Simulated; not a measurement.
# A failed many-body run on SrZrS3 (Pnma)

Aim: the G0W0 gap of SrZrS3 (Pnma). The first input has a fault.

Program: an electronic-structure code. Level of theory: G0W0 on LDA, plane waves, PAW. Results are calculated unless marked as measured.

### Step 1. The structure

It takes space group Pnma (No. 62, orthorhombic). The conventional cell has a = 7.103 Å, b = 9.758 Å, c = 6.731 Å, α = 90.00°, β = 90.00°, γ = 90.00°. Sr has 8 S at 2.96 to 3.38 Å nearest. Nearest to Zr lie 6 S at 2.53 to 2.56 Å. Nearest to S lie 2 Zr at 2.53 Å and 2 Sr at 2.96 to 2.97 Å. S has 2 Zr at 2.54 to 2.56 Å and 3 Sr at 3.00 to 3.38 Å nearest. Farther neighbours and most contacts between anions are not listed.

Geometry: measured lattice cell, ions relaxed with LDA; the structure entry is the Materials Project's. The runs that relaxed it are not among those shown. The default PAW set here is soft_2. Its files were made with PBE.

### Step 2. First try

input.yaml reads:

```yaml
crystal:
  lattice:
    - [7.103, 0.0, 0.0]
    - [0.0, 9.758, 0.0]
    - [0.0, 0.0, 6.731]
  atoms:
    - { symbol: Sr, position: [0.0807734878, 0.25, 0.4749540424] }
    - { symbol: Sr, position: [0.4192265122, 0.75, 0.9749540424] }
    - { symbol: Sr, position: [0.5807734878, 0.25, 0.0250459576] }
    - { symbol: Sr, position: [0.9192265122, 0.75, 0.5250459576] }
    - { symbol: Zr, position: [0.0, 0.0, 0.0] }
    - { symbol: Zr, position: [0.5, 0.0, 0.5] }
    - { symbol: Zr, position: [0.5, 0.5, 0.5] }
    - { symbol: Zr, position: [0.0, 0.5, 0.0] }
    - { symbol: S, position: [0.5196191056, 0.75, 0.4027317532] }
    - { symbol: S, position: [0.9803808944, 0.25, 0.9027317532] }
    - { symbol: S, position: [0.0196191056, 0.75, 0.0972682468] }
    - { symbol: S, position: [0.4803808944, 0.25, 0.5972682468] }
    - { symbol: S, position: [0.3026785416, 0.0502321797, 0.1933251528] }
    - { symbol: S, position: [0.1973214584, 0.9497678203, 0.6933251528] }
    - { symbol: S, position: [0.8026785416, 0.4497678203, 0.3066748472] }
    - { symbol: S, position: [0.6973214584, 0.5502321797, 0.8066748472] }
    - { symbol: S, position: [0.3026785416, 0.4497678203, 0.1933251528] }
    - { symbol: S, position: [0.1973214584, 0.5502321797, 0.6933251528] }
    - { symbol: S, position: [0.8026785416, 0.0502321797, 0.3066748472] }
    - { symbol: S, position: [0.6973214584, 0.9497678203, 0.8066748472] }
kpoints:
  mp_grid: { grid: [2, 2, 2] }
hamiltonian:
  xc: lda
scf:
  occupations: { method: fixed }
  max_iter: 60
gw:
  n_empty_bands: 492
  ecut_chi: 60
  qp_bands: [v4, c4]
  qp_kpoints: band_edges
  screening: { model: contour_deformation }
total_charge: 2
```

The run is started by

```sh
$ dft run input.yaml --threads 3 --pin off --max-ram 92160MiB --backend cuda --events-out ev --progress --plain --runs-dir out --devices 1 --max-vram 13GiB
```

Numbers of over 12 decimals in the logs are rounded to 6 here.

Output:

```text
GPUs: using 1 of 1 available (devices: 1).
Engine: dft, x86_64-unknown-linux-gnu
Pseudopotentials: kind: paw
Pseudopotential: Sr, paw, valence charge 10, recommended cutoff 420 eV (normal), Sr.paw
Pseudopotential: Zr, paw, valence charge 12, recommended cutoff 420 eV (normal), Zr.paw
Pseudopotential: S, paw, valence charge 6, recommended cutoff 420 eV (normal), S.paw
Functional definition: SPW92
  exchange = slater_x
  correlation = pw_c
device memory: the entry about to start is reckoned to put 5.1 GiB on a device that reports 40.0 GiB free (of which the cap on the GPU budget leaves the run 13.0 GiB)
GPU FFT provider: cuFFT
GPU libraries: cuBLAS 13.8.2, cuFFT 12.4.0, cuSOLVER 12.3.4
Crystal: 20 atoms, lattice volume = 466.533 Å³
Basis set: ecut = 420 eV, 9129 PW (Γ)
Bands: 99, of which v1, the nominal top of the filled ones, is band 79 counted from 1 (78 counted from 0)
Symmetry: 8 space group operations
Space group: Pnma (ITA 62), of the structure as read, at distance tolerance 7.8e-5 Å
k-points: 8
Non-local potential: Sr, projectors of the file, l = 0: 3, l = 1: 2, l = 2: 2
Non-local potential: Zr, projectors of the file, l = 0: 3, l = 1: 2, l = 2: 2, l = 3: 2
Non-local potential: S, projectors of the file, l = 0: 2, l = 1: 2, l = 2: 2
PAW form: soft (Blöchl's): semilocal exchange-correlation on the pseudo side does not see the compensation charge
PAW frozen core: Sr, regenerated for the run's functional, and the local potential with it (the file was generated under x = pbe(κ = 0.804, μ = 0.219515), c = pbe(β = 0.066725))
PAW frozen core: Zr, regenerated for the run's functional, and the local potential with it (the file was generated under x = pbe(κ = 0.804, μ = 0.219515), c = pbe(β = 0.066725))
PAW frozen core: S, regenerated for the run's functional, and the local potential with it (the file was generated under x = pbe(κ = 0.804, μ = 0.219515), c = pbe(β = 0.066725))
PAW one-centre angular grid: Sr, 110 points (default); XC on 64 Gauss nodes
PAW one-centre angular grid: Zr, 590 points (default); XC on 64 Gauss nodes
PAW one-centre angular grid: S, 110 points (default); XC on 64 Gauss nodes
Initial density: superposition of atomic densities (neutral atoms scaled as one to the charged cell's electrons: chi_scale 0, normalization atom), corrected by the library's trained network
Initial wavefunctions: pseudopotential atomic-orbital guess
GPU buffer pool allocated for 155520 grid points (all kernels)
GPU transforms: local potential and band sums: pruned to the plane-wave sphere, on 48×72×45
Functional: x = slater, c = lda
SCF iter   1: F=—  HF=-40573.003635 eV  |F-HF|=—  |Δ(HF+E_count)|=         —  Δρ=1.96e-2  dr2=3.95e0  ethr=1.77e-3  ⟨swp⟩=5.0  Hψ=3130  notcnv=0  defer=115
[...]
SCF iter   8: F=—  HF=-40571.998970 eV  |F-HF|=—  |Δ(HF+E_count)|=   4.51e-7  Δρ=6.09e-6  dr2=3.39e-7  ethr=2.65e-9  ⟨swp⟩=2.1  Hψ=960  notcnv=0  defer=122
SCF iter   9: F=-40571.998970 eV  HF=-40571.998970 eV  |F-HF|=4.19e-9  |Δ(HF+E_count)|=   6.97e-9  Δρ=1.43e-6  dr2=1.44e-8  ethr=6.33e-11  ⟨swp⟩=16.4  Hψ=4040  notcnv=0
SCF 1 converged in 9 iterations: F = -40571.998970 eV  dr2 = 1.44e-8
[...]
device memory: the entry about to start is reckoned to put 6.0 GiB (of the 6.2 GiB reckoned in all, the device holds 0.2 GiB already) on a device that reports 43.4 GiB free (of which the cap on the GPU budget leaves the run 12.8 GiB)
NSCF: frozen V_eff on 8 k-points
[...]
WARN: a fill by count may have filled part of one level: at k-index 3 the highest filled band, 6.595300 eV, and the lowest empty band, 6.595300 eV, stand 1.066e-14 eV apart, within the solve's uncertainty, 3.162e-4 eV. If they are one level, whatever splits it, however little, can move the result. A smearing (`scf.occupations.method` with a `width`) well over the split that the run's distortions make, where the deck  [...]
WARN: gw: not made: G₀W₀ refused: G₀W₀: at fractional k = (0.000000, 0.000000, -0.500000) (k-index 1, counted from 0) the direct gap between bands 79 and 80 (counted from 1, as in the quasiparticle table) is 2.398e-14 eV on the levels of the self-consistent loop. The screening, and the Bethe–Salpeter stage where it is asked, divide by the energy of every transition. The gap must reach both 0.001 eV and the uncertainty on these two levels, 3.362e-4 eV. No gw key removes this requirement, and a k-mesh that leaves this point out does not give the crystal a gap there; drop the gw: section. The run goes on to what it still can, and will not end as completed
SCF converged after 9 iterations
Free energy (F): -40571.998970 eV
Harris-Foulkes:  -40571.998970 eV  (|F-HF|=4.19e-9)
Internal energy: -40571.998970 eV  (E = F + TS)
E sigma→0 (E₀):  -40571.998970 eV
Fermi energy:    6.862655 eV
--- Per-component energies (eV) ---
  E_band       = -995.446486
  E_kinetic    = 3572.767967
  E_local      = -7407.926415  (includes V_loc(G=0)·N_el)
  E_nonlocal   = 1498.269807
  E_hartree    = 2176.609855
  E_xc         = -2469.023021
  E_vxc        = -2443.895897  (∫ρ·V_xc dr)
  E_paw        = -28605.838284  (= ΣΔE_a)
  E_vpaw       = -567.881428  (= ΣTr[D̂ρ^β])
  E_aug_tail   = 0.000100  (compensation charges beyond the density's cutoff)
  E_ewald      = -9341.355494
  E_core_change = 4.496516  (= ΣΔE_core)
  E_smearing   = -0.000000  (= −TS)
  E_closure    = 0.000000  (closes the sum)
  E_deformation_potential = 29.984339  (in the stress; not in F)
  Σ components = -40571.998970   (vs F -40571.998970, Δ=0.00e0)
--- Band table (eV; the first three rows and the last of 8) ---
  k-point 0: bands = [... 75 lower, 6.4782, 6.6500, 6.8587, 6.8627, 6.8814, 8.0512, 8.0804, 8.1859, ... 16 higher]
  k-point 1: bands = [... 75 lower, 6.2769, 6.2811, 6.2811, 6.4960, 6.4960, 9.0540, 9.0540, 9.0887, ... 16 higher]
  k-point 2: bands = [... 75 lower, 6.3893, 6.6023, 6.6023, 6.6459, 6.6459, 8.2164, 8.2164, 8.9076, ... 16 higher]
  k-point 7: bands = [... 75 lower, 6.0095, 6.4054, 6.4054, 6.4054, 6.4054, 8.9798, 8.9798, 8.9798, ... 16 higher]
```

It took 10 s on 1 × NVIDIA H100 80GB HBM3 (shared by 6 runs) with 3 threads of AMD EPYC 7R13 (Zen 3), shared host; peak memory 1 GiB.

Reading the cycles: dr2 is the Hartree energy of the density residual (eV), the measure of convergence; HF is the Harris–Foulkes estimate of the energy, which meets the free energy F at convergence.

**Diagnosis.**

The self-consistent loop converged; the step after it was not made. The program's words: G₀W₀ refused: G₀W₀: at fractional k = (0.000000, 0.000000, -0.500000) (k-index 1, counted from 0) the direct gap between bands 79 and 80 (counted from 1, as in the quasiparticle table) is 2.398e-14 eV on the levels of the self-consistent loop. The screening, and the Bethe–Salpeter stage where it is asked, divide by the energy of every transition. The gap must reach both 0.001 eV and the uncertainty on these two levels, 3.362e-4 eV. No gw key removes this requirement, and a k-mesh that leaves thi

The fault: a charged cell. Adding or removing electrons leaves a partly filled band.

### Step 3. A better input

Now the one-shot GW correction: screening in the RPA, then the self-energy of the levels asked for.

input.yaml, as its differences from that of step 2:

```diff
@@ -32,6 +32,5 @@
   occupations: { method: fixed }
-  max_iter: 60
 gw:
-  n_empty_bands: 492
-  ecut_chi: 60
+  n_empty_bands: 1392
+  ecut_chi: 120.0
   qp_bands: [v4, c4]
@@ -39,2 +38 @@
   screening: { model: contour_deformation }
-total_charge: 2
```

Output:

```text
GPUs: using 1 of 1 available (devices: 1).
[...]
GPU FFT provider: cuFFT
GPU libraries: cuBLAS 13.8.2, cuFFT 12.4.0, cuSOLVER 12.3.4
Crystal: 20 atoms, lattice volume = 466.533 Å³
Basis set: ecut = 420 eV, 9129 PW (Γ)
Bands: 100, of which v1, the nominal top of the filled ones, is band 80 counted from 1 (79 counted from 0)
[... 1 set-up line as in the run before ...]
[...]
k-points: 8
[...]
GPU buffer pool allocated for 155520 grid points (all kernels)
[...]
SCF iter   1: F=—  HF=-40558.786402 eV  |F-HF|=—  |Δ(HF+E_count)|=         —  Δρ=6.21e-3  dr2=2.18e-1  ethr=1.77e-3  ⟨swp⟩=5.0  Hψ=3173  notcnv=0  defer=117
[...]
SCF iter   7: F=-40558.738258 eV  HF=-40558.738258 eV  |F-HF|=2.13e-8  |Δ(HF+E_count)|=   7.91e-8  Δρ=1.99e-6  dr2=3.63e-8  ethr=6.25e-11  ⟨swp⟩=16.0  Hψ=4075  notcnv=0
SCF 1 converged in 7 iterations: F = -40558.738258 eV  dr2 = 3.63e-8
[...]
0    77      6.7514   -18.1336     2.1621   -15.5916  0.7189     6.3665     6.3716  root
     0    78      6.9490   -18.2434     2.0109   -15.8708  0.7236     6.5831     6.5873  root
     0    79      6.9554   -18.1854     2.0070   -15.8176  0.7233     6.5903     6.5946  root
     0    80      6.9909   -18.1316     1.9122   -15.8694  0.7257     6.6371     6.6409  root
     0    81      8.0409    -9.7241    -4.6281   -14.9731  0.7390     8.6753     8.6618  root
     0    82      8.0819   -10.0630    -4.5244   -15.1693  0.7354     8.6755     8.6638  root
     0    83      8.1760    -9.5335    -4.8634   -15.0240  0.7338     8.8182     8.8031  root
     0    84      8.3174    -9.8866    -4.9129   -15.4433  0.7312     8.9774     8.9613  root
[...]
7    81      8.9922   -10.5297    -4.6900   -15.7773  0.7205     9.5604     9.5498  root
     7    82      8.9922   -10.5297    -4.6900   -15.7773  0.7205     9.5604     9.5498  root
     7    83      8.9922   -10.5297    -4.6900   -15.7773  0.7205     9.5604     9.5498  root
     7    84      8.9922   -10.5297    -4.6900   -15.7773  0.7205     9.5604     9.5498  root
[key lines of the parts left out:]
SCF converged after 7 iterations
Free energy (F): -40558.738258 eV
Fermi energy:    6.990864 eV
```

Elapsed: 78 s, on 1 × NVIDIA H100 80GB HBM3 (shared by 6 runs) with 3 threads; peak memory 5.6 GiB; 2.4 min of CPU time.

Numbers from this step:

```
bands summed                                 : 1472
RPA ε∞ on this mesh (eigenvalues)            : 12.21, 12.86, 15.08
plane waves in the screening matrix          : 1401
q-points in the mesh                         : 8
G0W0 gap on the mesh                         : 2.021 eV
k of the valence top                         : 0, 0, 0
k of the conduction bottom                   : 0, 0, 0
starting gap on the mesh                     : 1.050 eV
Z at the valence top                         : 0.7257
Z at the conduction bottom                   : 0.7390
least direct G0W0 gap on the computed points : 2.021 eV
```

The gap on the mesh goes from 1.05 eV to 2.02 eV, a correction of +0.97 eV. Between the two edge states, bare exchange in place of the xc potential would open the gap by 7.51 eV, and correlation takes back 6.54 eV.

### Step 4. Outcome

```
first try  : the many-body step was refused after 10 s
better run : G0W0 gap on the mesh 2.02 eV (2×2×2 mesh, 1392 empty bands, screening to 120 eV)
```

**Reading.** The second run differs in: empty bands, screening cutoff (eV), cell charge and iteration cap. Bands and cutoff are finite, so the gap is not at the basis limit. The miss can reach some tenths of an eV and take either sign; the mesh is an error of its own. The 2×2×2 mesh is coarse for this cell (its supercell is 13 Å along the shortest edge). The RPA ε∞ on it, from the LDA start, is 12.21, 12.86 and 15.08; such meshes misread the long-range screening, most where the gap is narrow. The many-body steps are scalar-relativistic: spin-orbit coupling is not in them.

[Paths, hosts, dates, memory and timing lines, banners, echoed tables and standing remarks are left out of the program output.]

[Logs are printed without paths, hosts, clocks, repeated set-up lines and the standing remarks that a program may print on its own settings, such as how far it seeks lower states.]

[Runs of the session that timed out or met a known fault of the program may be left out.]

[Cells called generated may have been cut or substituted from an entry of the Crystallography Open Database or the Materials Project.]

[Hosts, paths, dates, database ids (printed as entryN), source tags and the programs' standing remarks are cut or masked in the printed files.]
